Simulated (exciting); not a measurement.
# CsI: the I L₃ edge from the Bethe–Salpeter equation

Wanted: the near-edge spectrum and the bound core excitons at the I L₃ edge of CsI.

Main program and level: exciting sodium; X-ray absorption, core-level Bethe-Salpeter equation, exchange and statically screened direct term, Tamm-Dancoff, all-electron LAPW+lo PBEsol.

## (1) The starting structure

The structure is cubic, space group Pm-3m (No. 221). The conventional cell has a = 4.567 Å, b = 4.567 Å, c = 4.567 Å, α = 90.00°, β = 90.00°, γ = 90.00°. Cs has 8 I at 3.95 Å nearest. Nearest to I lie 8 Cs at 3.95 Å. Farther neighbours and most contacts between anions are not listed.

As a file:

```
Cs I
1.0
     4.56670    0.00000    0.00000
     0.00000    4.56670    0.00000
     0.00000    0.00000    4.56670
Cs I
1 1
Cartesian
  0.0000 0.0000 0.0000
  2.2833 2.2833 2.2833
```

Differences between curves are given as r.m.s. difference over r.m.s. height.

## (2) The self-consistent potential

The species files are the program's own, with muffin-tin radii set in the input.

input.xml reads:

```
<input>
  <title>CsI</title>
  <structure speciespath="." autormt="false" epslat="1.0e-5">
    <crystal>
      <basevect>8.6298122917 0.0000000000 0.0000000000</basevect>
      <basevect>0.0000000000 8.6298122917 0.0000000000</basevect>
      <basevect>0.0000000000 0.0000000000 8.6298122917</basevect>
    </crystal>
    <species speciesfile="Cs.xml" rmt="2.464">
      <atom coord="0.0000000000 0.0000000000 0.0000000000"/>
    </species>
    <species speciesfile="I.xml" rmt="2.300">
      <atom coord="0.5000000000 0.5000000000 0.5000000000"/>
    </species>
  </structure>
  <groundstate do="fromscratch" xctype="GGA_PBE_SOL" ngridk="3 3 3" rgkmax="7" gmaxvr="14" nempty="8" swidth="0.001" maxscl="100" epsengy="1e-5"/>
</input>
```

On the command line:

```sh
$ OMP_NUM_THREADS=1 mpirun -n 4 exciting
```

The program printed:

```text
EXCITING SODIUM started
********************************************************************************
* Ground-state run starting from atomic densities                              *
********************************************************************************
+ Starting initialization                                                      +
 Lattice vectors (cartesian) :
      8.6298122917      0.0000000000      0.0000000000
      0.0000000000      8.6298122917      0.0000000000
      0.0000000000      0.0000000000      8.6298122917
 Reciprocal lattice vectors (cartesian) :
      0.7280790236      0.0000000000      0.0000000000
      0.0000000000      0.7280790236      0.0000000000
      0.0000000000      0.0000000000      0.7280790236
 Unit cell volume                           :     642.6937081153
 Brillouin zone volume                      :       0.3859540094
 Species :    1 (Cs)
     parameters loaded from                 :    Cs.xml
     name                                   :    caesium
     nuclear charge                         :     -55.00000000
     electronic charge                      :      55.00000000
     atomic mass                            :  242271.81440000
     muffin-tin radius                      :       2.46400000
     # of radial points in muffin-tin       :     600
     atomic positions (lattice) :
       1 :   0.00000000  0.00000000  0.00000000
 Species :    2 (I)
     parameters loaded from                 :    I.xml
     name                                   :    iodine
     nuclear charge                         :     -53.00000000
     electronic charge                      :      53.00000000
     atomic mass                            :  231332.69700000
     muffin-tin radius                      :       2.30000000
     # of radial points in muffin-tin       :     400
     atomic positions (lattice) :
       1 :   0.50000000  0.50000000  0.50000000
 Total number of atoms per unit cell        :       2
 Spin treatment                             :    spin-unpolarised
 Number of Bravais lattice symmetries       :      48
 Number of crystal symmetries               :      48
 k-point grid                               :       3    3    3
 Total number of k-points                   :       4
 k-point set is reduced with crystal symmetries
 R^MT_min * |G+k|_max (rgkmax)              :       7.00000000
 Species with R^MT_min                      :       2 (I)
 Maximum |G+k| for APW functions            :       3.04347826
 Maximum |G| for potential and density      :      14.00000000
 G-vector grid sizes                        :      40    40    40
 Total number of G-vectors                  :   29711
 Maximum angular momentum used for
     APW functions                          :       8
     computing H and O matrix elements      :       8
     potential and density                  :       8
     inner part of muffin-tin               :       2
 Total nuclear charge                       :    -108.00000000
 Total electronic charge                    :     108.00000000
 Total core charge                          :      72.00000000
 Total valence charge                       :      36.00000000
 Number of empty states                     :       8
 Total number of valence states             :      27
 Maximum Hamiltonian size                   :     341
 Maximum number of plane-waves              :     312
 Total number of local-orbitals             :      29
 Exchange-correlation type                  :      22
     PBEsol, Phys. Rev. Lett. 100, 136406 (2008)
     Generalised gradient approximation (GGA)
 Smearing scheme                            :    Gaussian
 Smearing width                             :       0.00100000
 Using multisecant Broyden potential mixing
+ Ending initialization                                                        +
********************************************************************************
* Groundstate module started                                                   *
********************************************************************************
 Output level for this task is set to normal
+ Self-consistent loop started                                                 +
 Density and potential initialised from atomic data
+ SCF iteration number :    1                                                  +
 Total energy                               :    -14903.19255033
 _______________________________________________________________
 Fermi energy                               :         0.13030288
 Kinetic energy                             :     15833.23959364
 Coulomb energy                             :    -30368.15074867
 Exchange energy                            :      -361.67842803
 Correlation energy                         :        -6.60296727
 DOS at Fermi energy (states/Ha/cell)       :         0.00000000
 Electron charges :
     core                                   :        72.00000000
     core leakage                           :         0.00131299
     valence                                :        36.00000000
     interstitial                           :         5.77106254
     charge in muffin-tin spheres :
                  atom     1    Cs          :        52.15717340
                  atom     2     I          :        50.07176406
     total charge in muffin-tins            :       102.22893746
     total charge                           :       108.00000000
 Estimated fundamental gap                  :         0.15197392
        valence-band maximum at    1      0.0000  0.0000  0.0000
     conduction-band minimum at    1      0.0000  0.0000  0.0000
[... further iterations ...]
| Convergence targets achieved. Performing final SCF iteration                 +
 Total energy                               :    -14903.38266018
 _______________________________________________________________
 Fermi energy                               :         0.14263526
 Kinetic energy                             :     15833.20622359
 Coulomb energy                             :    -30368.30963818
 Exchange energy                            :      -361.67612263
 Correlation energy                         :        -6.60312296
 DOS at Fermi energy (states/Ha/cell)       :         0.00000000
 Electron charges :
     core                                   :        72.00000000
     core leakage                           :         0.00130840
     valence                                :        36.00000000
     interstitial                           :         5.81214240
     charge in muffin-tin spheres :
                  atom     1    Cs          :        52.22297700
                  atom     2     I          :        49.96488060
     total charge in muffin-tins            :       102.18785760
     total charge                           :       108.00000000
 Estimated fundamental gap                  :         0.13986075
        valence-band maximum at    1      0.0000  0.0000  0.0000
     conduction-band minimum at    1      0.0000  0.0000  0.0000
+ Self-consistent loop stopped                                                 +
 STATE.OUT is written
********************************************************************************
* Groundstate module stopped                                                   *
********************************************************************************
 Total time spent (seconds)                 :        36.84
- CAUTION! Warnings have been written in file WARNING.OUT !                    -
| EXCITING SODIUM stopped                                                      =
```

The job ended after 40 s (4 MPI ranks of Arm Neoverse V2, shared host).

The warnings file holds hints only, no warning.

The mesh shows a gap of 3.81 eV. Core levels (Dirac, from the valence top):

| atom | level | energy (eV) |
| --- | --- | --- |
| I | 2s1/2 | -5081.3 |
| I | 2p1/2 | -4767.6 |
| I | 2p3/2 | -4469.1 |
| I | 3s1/2 | -1019.4 |
| I | 3p1/2 | -889.7 |
| I | 3p3/2 | -833.6 |
| I | 3d3/2 | -604.9 |
| I | 3d5/2 | -593.0 |
| I | 4s1/2 | -172.7 |
| I | 4p1/2 | -127.5 |
| I | 4p3/2 | -116.5 |

## (3) A richer basis for the empty states

Each species file gets more local orbitals, built from u and its energy derivative at 0.15 Ha and u at 0.9 Ha.

input.xml is that of step 2.

SPECIES.xml, added lines reads:

```
<lo l="L">  <!-- L = 0, 1, 2, and 3 from Cs on -->
  <wf matchingOrder="0" trialEnergy="0.1500" searchE="false"/>
  <wf matchingOrder="1" trialEnergy="0.1500" searchE="false"/>
  <wf matchingOrder="0" trialEnergy="0.9000" searchE="false"/>
</lo>
```

On the command line:

```sh
$ OMP_NUM_THREADS=1 mpirun -n 4 exciting
```

The program printed:

```text
EXCITING SODIUM started
********************************************************************************
* Ground-state run starting from atomic densities                              *
********************************************************************************
+ Starting initialization                                                      +
[... lattice and species ...]
 Spin treatment                             :    spin-unpolarised
 Number of Bravais lattice symmetries       :      48
[...]
+ Self-consistent loop stopped                                                 +
 STATE.OUT is written
********************************************************************************
* Groundstate module stopped                                                   *
********************************************************************************
 Total time spent (seconds)                 :        21.53
- CAUTION! Warnings have been written in file WARNING.OUT !                    -
| EXCITING SODIUM stopped                                                      =
[key lines of the parts left out:]
Total energy                               :    -14903.38322646
Fermi energy                               :         0.14289501
```

Elapsed: 22 s, on 4 MPI ranks.

Against the first ground state the total energy moves by -8 meV an atom and the gap by 0.00 eV.

(Continued in part 2 of 3.)

[Banner, clock and machine lines of the logs are left out without a mark of their own.]

[Logs are printed without paths, hosts, clocks, repeated set-up lines and the standing remarks that a program may print on its own settings, such as how far it seeks lower states.]

[Hosts, paths, dates, database ids (printed as entryN), source tags and the programs' standing remarks are cut or masked in the printed files.]
